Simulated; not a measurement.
# Preparing MgO (Fm-3m) as a host crystal

Before any defect goes in: MgO (Fm-3m) at rest, and how it screens a charge.

Method: plane-wave PAW DFT, PBEsol; relaxation of the host's cell and atoms; PAW set soft_1, in the first sound run; inputs show where later runs differ.

The experiments to compare with:

For MgO, rock-salt (unstrained reference value), “Band gap bowing in NixMg1−xO” (2016, pmc:4977526) quotes earlier work: lattice constant a (cubic lattice constant, quoted from earlier experiment) 4.212 Å [literature experimental value used as input for Vegard's law in the calculations; sample …].

“Infrared Optical Properties of Ferropericlase (Mg1-xFexO): Experiment and Theory” (2007, arxiv:0704.2267) reports for MgO, rocksalt, by infrared reflectance, oscillator fit (wedged single crystal slab, 295 K): ε∞ (high-frequency dielectric constant) 2.95 ± 0.1.

### Step 1. Set-up

It takes space group Fm-3m (No. 225, cubic). Conventional cell: a = 4.194 Å, b = 4.194 Å, c = 4.194 Å, α = 90.00°, β = 90.00°, γ = 90.00°. Mg has 6 O at 2.10 Å nearest. Nearest to O lie 6 Mg at 2.10 Å. Farther neighbours and most contacts between anions are not listed.

### Step 2. Host cell relaxation

Lattice and positions are set free, within the symmetry that the program keeps.

The input, cell/input.yaml:

```yaml
crystal:
  lattice:
    - [0.0, 2.0970014, 2.0970014]
    - [2.0970014, 0.0, 2.0970014]
    - [2.0970014, 2.0970014, 0.0]
  atoms:
    - { symbol: Mg, position: [0.0, 0.0, 0.0] }
    - { symbol: O, position: [0.5, 0.5, 0.5] }
basis:
  ecutwfc: 420
  xc_grid: 2
hamiltonian:
  xc: pbesol
  pseudopotentials: { kind: paw, paw: { folder: soft_1 }, xc_functional: pbe }
kpoints:
  mp_grid: { grid: [11, 11, 11] }
scf:
  occupations: { method: fixed }
  max_iter: 100
relax:
  f_tol: 0.005
  max_steps: 60
  cell: {}
output:
  forces: true
  stress: true
checkpoint:
  write: "../cell.run"
  compress: false
  write_wavefunctions: false
  write_every: 100000
```

Run with:

```sh
dft run input.yaml --threads 32 --pin off --max-ram 84787MiB --backend cuda --events-out ev --progress --plain --runs-dir out --max-vram 78GiB
```

Numbers of over 12 decimals in the logs are rounded to 6 here.

What it wrote:

```text
[... repeated set-up lines and file paths are left out, and long positions are rounded to six places ...]
Engine: dft, aarch64-unknown-linux-gnu
Pseudopotentials: kind: paw
Pseudopotential: Mg, paw, valence charge 10, recommended cutoff 420 eV (normal), soft_1/Mg.paw
Pseudopotential: O, paw, valence charge 6, recommended cutoff 420 eV (normal), soft_1/O.paw
Functional definition: PBEsol
  exchange = pbesol_x
  correlation = pbesol_c
[...]
Crystal: 2 atoms, lattice volume = 18.443 Å³
Basis set: ecut = 420 eV, 339 PW (Γ), exchange–correlation on 40×40×40 points (8 copies of the dense FFT grid, shifted against one another)
Bands: 12, of which v1, the nominal top of the filled ones, is band 8 counted from 1 (7 counted from 0)
Symmetry: 48 space group operations
Space group: Fm-3m (ITA 225), of the structure as read, at distance tolerance 2.6e-5 Å
k-points: 56 of 1331
Non-local potential: Mg, projectors of the file, l = 0: 3, l = 1: 2, l = 2: 1
Non-local potential: O, projectors of the file, l = 0: 2, l = 1: 2, l = 2: 1
PAW form: soft (Blöchl's): semilocal exchange-correlation on the pseudo side does not see the compensation charge
PAW frozen core: Mg, regenerated for the run's functional, and the local potential with it (the file was generated under x = pbe(κ = 0.804, μ = 0.219515), c = pbe(β = 0.066725))
PAW frozen core: O, regenerated for the run's functional, and the local potential with it (the file was generated under x = pbe(κ = 0.804, μ = 0.219515), c = pbe(β = 0.066725))
PAW one-centre angular grid: Mg, 110 points (default); XC on 64 Gauss nodes
PAW one-centre angular grid: O, 110 points (default); XC on 64 Gauss nodes
Initial density: superposition of atomic densities (chi_scale 0.1, normalization cell, long waves kept (reshape's long-wave potential 0.00 eV rms))
Initial wavefunctions: pseudopotential atomic-orbital guess
[...]
Functional: x = pbesol(κ = 0.804, μ = 0.123457), c = pbesol(β = 0.046)
SCF iter   1: F=—  HF=-2475.874153 eV  |Δ(HF+E_count)|=         —  Δρ=7.12e-2  dr2=4.69e-1  Hψ=3769
preconditioner: auto → none  [insulator: Δε(μ)=4.425 eV  Ē_g=18.344 eV  n_scr=8 (ndim 8)  ℏωp=24.5 eV  f_vac=0.000  ε∞_Penn≈2.8]
SCF iter   2: F=—  HF=-2475.835221 eV  |Δ(HF+E_count)|=   3.89e-2  Δρ=2.73e-2  dr2=8.36e-2  Hψ=1470
[...]
SCF iter   7: F=-2475.872195 eV  HF=-2475.872195 eV  |Δ(HF+E_count)|=   2.22e-7  Δρ=3.80e-6  dr2=1.03e-9  Hψ=2160
SCF 1 converged in 7 iterations: F = -2475.872195 eV  dr2 = 1.03e-9
  greatest PAW one-centre occupation: 1.000 electrons in one spin orbital (limit 2), on the Mg atom at site 0 (counted from 0), in its partial waves of l = 0
relax step   1: F+E_penalty+E_count = -2475.87219529 eV  Δ(F+E_penalty+E_count) = +0.000e0 eV  max|allowed force component| = 1.637e-25 eV/Å  Δτ_max = 0.0000 Å  P = +2.423 GPa  Ω = 18.443 Å³  (7 SCF iters, dr2 threshold 1.00e-7 eV, accepted)
[... the SCF cycles and remarks between the steps are left out from here to the last step ...]
relax step   2: F+E_penalty+E_count = -2475.87325535 eV  Δ(F+E_penalty+E_count) = -1.060e-3 eV  max|allowed force component| = 3.123e-26 eV/Å  Δτ_max = 0.0000 Å  P = +1.383 GPa  Ω = 18.556 Å³  energy of the carried Pulay correction = -2.804e-4 eV  (4 SCF iters, dr2 threshold 2.00e-7 eV, accepted)
relax step   3: F+E_penalty+E_count = -2475.87354528 eV  Δ(F+E_penalty+E_count) = -2.899e-4 eV  max|allowed force component| = 4.825e-25 eV/Å  Δτ_max = 0.0000 Å  P = +0.026 GPa  Ω = 18.708 Å³  energy of the carried Pulay correction = -6.555e-4 eV  (4 SCF iters, dr2 threshold 2.00e-7 eV, accepted)
relax step   4: F+E_penalty+E_count = -2475.87419241 eV  Δ(F+E_penalty+E_count) = -6.471e-4 eV  max|allowed force component| = 3.366e-28 eV/Å  Δτ_max = 0.0000 Å  P = +0.100 GPa  Ω = 18.708 Å³  stress off target by 1.00e-1 GPa  SCF on the basis re-selected at this cell (its energy is not comparable with the rows above)  (5 SCF iters)
relax step   5: F+E_penalty+E_count = -2475.87416753 eV  Δ(F+E_penalty+E_count) = +2.489e-5 eV  max|allowed force component| = 3.554e-26 eV/Å  Δτ_max = 0.0000 Å  P = +0.003 GPa  Ω = 18.719 Å³  energy of the carried Pulay correction = -2.853e-5 eV  (3 SCF iters, dr2 threshold 2.50e-8 eV, accepted)
[...]
iter 1 solved again at ethr=3.61e-8 eV; its pass at ethr=3.10e-3 eV (dr2=5.78e-6 eV) is discarded
SCF iter   1: F=—  HF=-2475.874173 eV  |Δ(HF+E_count)|=         —  Δρ=1.05e-5  dr2=1.02e-8  Hψ=5685
[...]
SCF iter   2: F=—  HF=-2475.874168 eV  |Δ(HF+E_count)|=   5.54e-6  Δρ=5.21e-6  dr2=2.04e-9  Hψ=1143
SCF iter   3: F=—  HF=-2475.874168 eV  |Δ(HF+E_count)|=   1.87e-9  Δρ=2.73e-6  dr2=1.01e-9  Hψ=1102
SCF iter   4: F=—  HF=-2475.874168 eV  |Δ(HF+E_count)|=  2.16e-10  Δρ=4.99e-7  dr2=2.02e-11  Hψ=879
SCF iter   5: F=-2475.874168 eV  HF=-2475.874168 eV  |Δ(HF+E_count)|=  3.64e-12  Δρ=6.04e-8  dr2=4.07e-13  Hψ=3614
SCF 6 converged in 5 iterations: F = -2475.874168 eV  dr2 = 4.07e-13
relax step   6: F+E_penalty+E_count = -2475.87416753 eV  Δ(F+E_penalty+E_count) = -1.279e-9 eV  max|allowed force component| = 1.430e-28 eV/Å  Δτ_max = 0.0000 Å  P = +0.004 GPa  Ω = 18.719 Å³  stress off target by 4.26e-3 GPa  SCF on the basis re-selected at this cell (its energy is not comparable with the rows above)  (5 SCF iters)
basis re-selected at this cell: Δ(F+E_penalty+E_count) = -1.279e-9 eV, ΔP = +0.001 GPa vs the last step (what re-selecting the basis moved, of the pressure what is left beyond the Pulay correction that the steps carried, after the strain that the cell walked [...]
SCF converged after 5 iterations
Free energy (F): -2475.874168 eV
Harris-Foulkes:  -2475.874168 eV  (|F-HF|=1.36e-12)
Internal energy: -2475.874168 eV  (E = F + TS)
E sigma→0 (E₀):  -2475.874168 eV
Fermi energy:    7.909640 eV
--- Per-component energies (eV) ---
  E_band       = -293.695740
  E_kinetic    = 242.687144
  E_local      = -1692.713736  (includes V_loc(G=0)·N_el)
  E_nonlocal   = 247.638267
  E_hartree    = 560.567536
  E_xc         = -99.358358
  E_vxc        = -127.983683  (∫ρ·V_xc dr)
  E_paw        = -446.280892  (= ΣΔE_a)
  E_vpaw       = -84.459549  (= ΣTr[D̂ρ^β])
  E_aug_tail   = 0.000732  (compensation charges beyond the density's cutoff)
  E_ewald      = -1288.509011
  E_core_change = 0.094150  (= ΣΔE_core)
  E_smearing   = -0.000000  (= −TS)
  E_closure    = -0.000000  (closes the sum)
  Σ components = -2475.874168   (vs F -2475.874168, Δ=0.00e0)
--- Forces (eV/Å), atoms counted from 1 ---
  atom   1  Mg     0.00000000    -0.00000000     0.00000000
  atom   2  O     -0.00000000     0.00000000    -0.00000000
  max |Σ_I F_I| component: 1.68e-29 eV/Å
--- Stress (GPa, compression-positive) ---
        0.004259      -0.000000      -0.000000
       -0.000000       0.004259      -0.000000
       -0.000000      -0.000000       0.004259
  P = ⅓ Tr σ = 0.0043 GPa (0.043 kbar)
--- Band table (eV; the first three rows and the last of 56) ---
  k-point 0: bands = [... 4 lower, -9.2704, 7.9096, 7.9096, 7.9096, 12.5307, 23.5497, 23.5497, 23.5497]
  k-point 1: bands = [... 4 lower, -9.1783, 7.3507, 7.8533, 7.8533, 13.0672, 22.4386, 23.7486, 23.7486]
  [... further k-points left out ...]
--- Relaxed structure (4 steps of the walk, 4 accepted, 2 SCFs on fresh bases) ---
  F+E_penalty+E_count = -2475.87416753 eV   max|allowed force component| = 1.430e-28 eV/Å   (the final SCF, on the basis selected at the relaxed cell)
  cell:  # Å, volume = 18.7194 Å³
    - [0, 2.107433, 2.107433]
    - [2.107433, 0, 2.107433]
    - [2.107433, 2.107433, 0]
  atoms:
    - { symbol: Mg, position: [0, 0, 0] }
    - { symbol: O, position: [0.500000, 0.500000, 0.500000] }
```

Run time: 2.3 s. Hardware: 1 × NVIDIA GB200 with 32 threads of Arm Neoverse V2, shared host; peak memory 0.97 GiB.

Relaxation path:

```csv
step,energy less that of the first step (eV),largest force component (eV/Å),pressure (GPa),volume (Å³)
1,0.0000,0.0000,2.42,18.44
2,-0.0011,0.0000,1.38,18.56
3,-0.0014,0.0000,0.03,18.71
4,-0.0020,0.0000,0.10,18.71
5,-0.0020,0.0000,0.00,18.72
6*,-0.0020,0.0000,0.00,18.72
```

Relaxation steps marked * repeat the geometry before them on a plane-wave basis chosen anew for their cell, so energy and pressure can jump there. The log counts 2 steps on a newly chosen plane-wave basis, not all of them marked here; energy and pressure can jump at such steps.

The run keeps the 48 symmetry operations that it works with, so distortions that break them were not tested.

```csv
"conventional cell, symmetrised",before,after,change
a (Å),4.194,4.215,+0.5 %
b (Å),4.194,4.215,+0.5 %
c (Å),4.194,4.215,+0.5 %
volume (Å³/atom),9.22,9.36,+1.5 %
```

The relaxed structure:

```xyz
2
Lattice="0.0000 2.1074 2.1074 2.1074 0.0000 2.1074 2.1074 2.1074 0.0000" Properties=species:S:1:pos:R:3 pbc="T T T"
Mg    0.0000    0.0000    0.0000
O     2.1074    2.1074    2.1074
```

Numbers from this step:

```yaml
pressure: 0.004259 GPa
```

The relaxation ends with a pressure of 0.00 GPa.

### Step 3. Dielectric tensors of the host

The response to a uniform electric field gives the electronic dielectric tensor.

This step: plane-wave PAW DFPT, PBEsol; dielectric tensors, Born charges and zone-centre modes of the host; PAW set soft_1.

The input, eps/input.yaml:

```yaml
crystal:
  lattice:
    - [0.0, 2.1074328536, 2.1074328536]
    - [2.1074328536, 0.0, 2.1074328536]
    - [2.1074328536, 2.1074328536, 0.0]
  atoms:
    - { symbol: Mg, position: [0.0, 0.0, 0.0] }
    - { symbol: O, position: [0.5, 0.5, 0.5] }
basis:
  ecutwfc: 420
hamiltonian:
  xc: pbesol
  pseudopotentials: { kind: paw, paw: { folder: soft_1 }, xc_functional: pbe }
kpoints:
  mp_grid: { grid: [10, 10, 10] }
scf:
  occupations: { method: fixed }
  max_iter: 100
phonons:
  method: dfpt
  dielectric: true
  rigid_motions: translations
```

What it wrote:

```text
[...]
device memory: the entry about to start is reckoned to put 1.3 GiB on a device that reports 172.0 GiB free (of which the cap on the GPU budget leaves the run 78.0 GiB)
GPU FFT provider: cuFFT
GPU libraries: cuBLAS 13.8.1, cuFFT 12.4.0, cuSOLVER 12.3.2
GPU matrix products: emulated (plane waves: as basis.precision tells), large ones in fixed point in workspaces of 1.00 GiB
Crystal: 2 atoms, lattice volume = 18.719 Å³
Basis set: ecut = 420 eV, 339 PW (Γ), exchange–correlation on 40×40×40 points (8 copies of the dense FFT grid, shifted against one another)
Bands: 12, of which v1, the nominal top of the filled ones, is band 8 counted from 1 (7 counted from 0)
Symmetry: 48 space group operations
k-points: 102 of 1000 (irreducible under 8 space group operations, time reversal used)
[...]
GPU buffer pool allocated for 8000 grid points (all kernels)
GPU transforms: local potential and band sums: pruned to the plane-wave sphere, on 20×20×20
[...]
SCF iter   1: F=—  HF=-2475.879004 eV  |Δ(HF+E_count)|=         —  Δρ=7.13e-2  dr2=4.75e-1  Hψ=6849
[...]
SCF iter   8: F=-2475.874204 eV  HF=-2475.874204 eV  |Δ(HF+E_count)|=  5.84e-10  Δρ=5.19e-7  dr2=2.70e-11  Hψ=8588
SCF 1 converged in 8 iterations: F = -2475.874204 eV  dr2 = 2.70e-11
[...]
the response reads at least the filled bands of the reference SCF and the lowest empty band at each k-point, and that SCF's band table does not vouch for those bands. The notice of the band table in this run's record says why
NSCF: frozen V_eff on 1 k-points
[...]
DFPT response loops at Γ: preconditioner auto → none (the input reference at scf.mixing.eps_inf says where Resta's filter doesn't serve); β = 0.50; Broyden in place of MSR1
SCF converged after 8 iterations
Free energy (F): -2475.874204 eV
[...]
Internal energy: -2475.874204 eV  (E = F + TS)
E sigma→0 (E₀):  -2475.874204 eV
Fermi energy:    7.909657 eV
[...]
--- Band table (eV; the first three rows and the last of 102) ---
  k-point 0: bands = [... 4 lower, -9.2703, 7.9097, 7.9097, 7.9097, 12.5307, 23.5497, 23.5497, 23.5497]
  k-point 1: bands = [... 4 lower, -9.1593, 7.2485, 7.8420, 7.8420, 13.1640, 22.2787, 23.7873, 23.7873]
  [... further k-points left out ...]
--- Phonons (Γ-DFPT): 2 representative perturbations + reference, on 102 of 1000 k-points (Σ response iterations 10) ---
  k mesh reduced under 8 symmetry operations, with k and −k counted as one. Each operation leaves every solved perturbation unchanged. A smaller set is not considered because the run solves the response to a homogeneous field
  ASR residual: 3.535e-4 → 0.000e0 eV/Å²; symmetrization residual: 1.382e-6 eV/Å²
  ASR residual per site (eV/Å²): 3.11e-4 3.53e-4
  Γ frequencies (cm⁻¹): 0.00 0.00 0.00 387.21 387.21 387.21
  ε∞ (high-frequency dielectric tensor):
        3.244612    -0.000000     0.000000
        0.000000     3.244612    -0.000000
        0.000000     0.000000     3.244612
  ε⁰ (static dielectric tensor: ions relaxed, cell fixed):
       10.371968     0.000000     0.000000
        0.000000    10.371968    -0.000000
       -0.000000     0.000000    10.371968
  ε⁰ − ε∞ (ionic part):
        7.127357     0.000000    -0.000000
        0.000000     7.127357     0.000000
       -0.000000     0.000000     7.127357
  softest optical mode at Γ: 387.21 cm⁻¹; the repairs (sum rule, projections) moved no ω² at Γ by more than (2.48 cm⁻¹)²
  Born effective charges Z* (e; rows j = field, columns β = displacement):
    site 0:
         1.98046    0.00000   -0.00000
         0.00000    1.98046    0.00000
         0.00000   -0.00000    1.98046
    site 1:
        -1.98046   -0.00000    0.00000
        -0.00000   -1.98046    0.00000
         0.00000    0.00000   -1.98046
  Z* charge neutrality: 7.455e-6 e pre-enforcement
  k-mesh period / interband length: 29.8 Å / 1.44 Å = 20.66 at k = (0.0000, 0.0000, 0.0000), direct gap 4.621 eV — 14 or more, which is no proof of convergence
  optical modes at Γ without the LO–TO term, one row a degenerate level:
      ω (cm⁻¹)  modes    IR ((D/Å)²/amu)
        387.21      3            28.1369
  optical modes at Γ + LO–TO along q̂ = [1.0000, 0.0000, 0.0000]:
      ω (cm⁻¹)  modes    IR ((D/Å)²/amu)
        387.21      2            18.7580
        692.30      1             9.3790
  optical modes at Γ + LO–TO along q̂ = [0.0000, 1.0000, 0.0000]:
      ω (cm⁻¹)  modes    IR ((D/Å)²/amu)
        387.21      2            18.7580
        692.30      1             9.3790
  optical modes at Γ + LO–TO along q̂ = [0.0000, 0.0000, 1.0000]:
      ω (cm⁻¹)  modes    IR ((D/Å)²/amu)
        387.21      2            18.7580
        692.30      1             9.3790
```

The job ended after 3.7 s (1 × NVIDIA GB200 with 32 threads; peak memory 1.2 GiB; 23 s of CPU time).

Reading the cycles: dr2 is the Hartree energy of the density residual (eV), the measure of convergence; HF is the Harris–Foulkes estimate of the energy, which meets the free energy F at convergence.

Electronic dielectric tensor:

```
3.24 0.00 0.00
0.00 3.24 0.00
0.00 0.00 3.24
```

Static dielectric tensor:

```
10.37  0.00  0.00
 0.00 10.37  0.00
 0.00  0.00 10.37
```

The electronic dielectric tensor is isotropic, 3.24. The static dielectric tensor is isotropic, 10.37.

### Step 4. Host on a dense mesh

This step: plane-wave PAW DFT, PBEsol; single point of the defect-free host, a test of the k-point sampling; PAW set soft_1.

The input, dense/input.yaml:

```yaml
crystal:
  lattice:
    - [0.0, 2.1074328536, 2.1074328536]
    - [2.1074328536, 0.0, 2.1074328536]
    - [2.1074328536, 2.1074328536, 0.0]
  atoms:
    - { symbol: Mg, position: [0.0, 0.0, 0.0] }
    - { symbol: O, position: [0.5, 0.5, 0.5] }
basis:
  ecutwfc: 420
  xc_grid: 2
hamiltonian:
  xc: pbesol
  pseudopotentials: { kind: paw, paw: { folder: soft_1 }, xc_functional: pbe }
kpoints:
  mp_grid: { grid: [11, 11, 11] }
scf:
  occupations: { method: fermi_dirac, width: 0.01 }
  max_iter: 100
  lower_state_search: "off"
checkpoint:
  write: "../dense.run"
  compress: false
  write_wavefunctions: false
  write_every: 100000
```

What it wrote:

```text
[...]
GPU FFT provider: cuFFT
GPU libraries: cuBLAS 13.8.1, cuFFT 12.4.0, cuSOLVER 12.3.2
[...]
Crystal: 2 atoms, lattice volume = 18.719 Å³
Basis set: ecut = 420 eV, 339 PW (Γ), exchange–correlation on 40×40×40 points (8 copies of the dense FFT grid, shifted against one another)
Bands: 12, of which v1, the nominal top of the filled ones, is band 8 counted from 1 (7 counted from 0)
Symmetry: 48 space group operations
[...]
k-points: 56 of 1331
[...]
GPU buffer pool allocated for 8000 grid points (all kernels)
[...]
SCF iter   1: F=—  HF=-2475.877477 eV  |Δ(HF+E_count)|=         —  Δρ=7.12e-2  dr2=4.74e-1  Hψ=4094
[...]
SCF iter   6: F=-2475.874168 eV  HF=-2475.874168 eV  |Δ(HF+E_count)|=   1.50e-7  Δρ=4.22e-6  dr2=9.94e-10  Hψ=1493
SCF 1 converged in 6 iterations: F = -2475.874168 eV  dr2 = 9.94e-10
[...]
SCF converged after 6 iterations
Free energy (F): -2475.874168 eV
[...]
Internal energy: -2475.874168 eV  (E = F + TS)
E sigma→0 (E₀):  -2475.874168 eV
Fermi energy:    10.225765 eV
[...]
```

Wall time 0.87 s (1 × NVIDIA GB200 with 32 threads); peak memory 0.92 GiB.

(Part 1 of 2 ends here.)

[Logs are printed without paths, hosts, clocks, repeated set-up lines and the standing remarks that a program may print on its own settings, such as how far it seeks lower states.]

[Hosts, paths, dates, database ids (printed as entryN), source tags and the programs' standing remarks are cut or masked in the printed files.]

[Runs of the host that timed out are not shown.]

[For some hosts the program warned that the k-mesh of the response run may be too coarse for force constants and the static dielectric constant; such warnings are not always shown.]
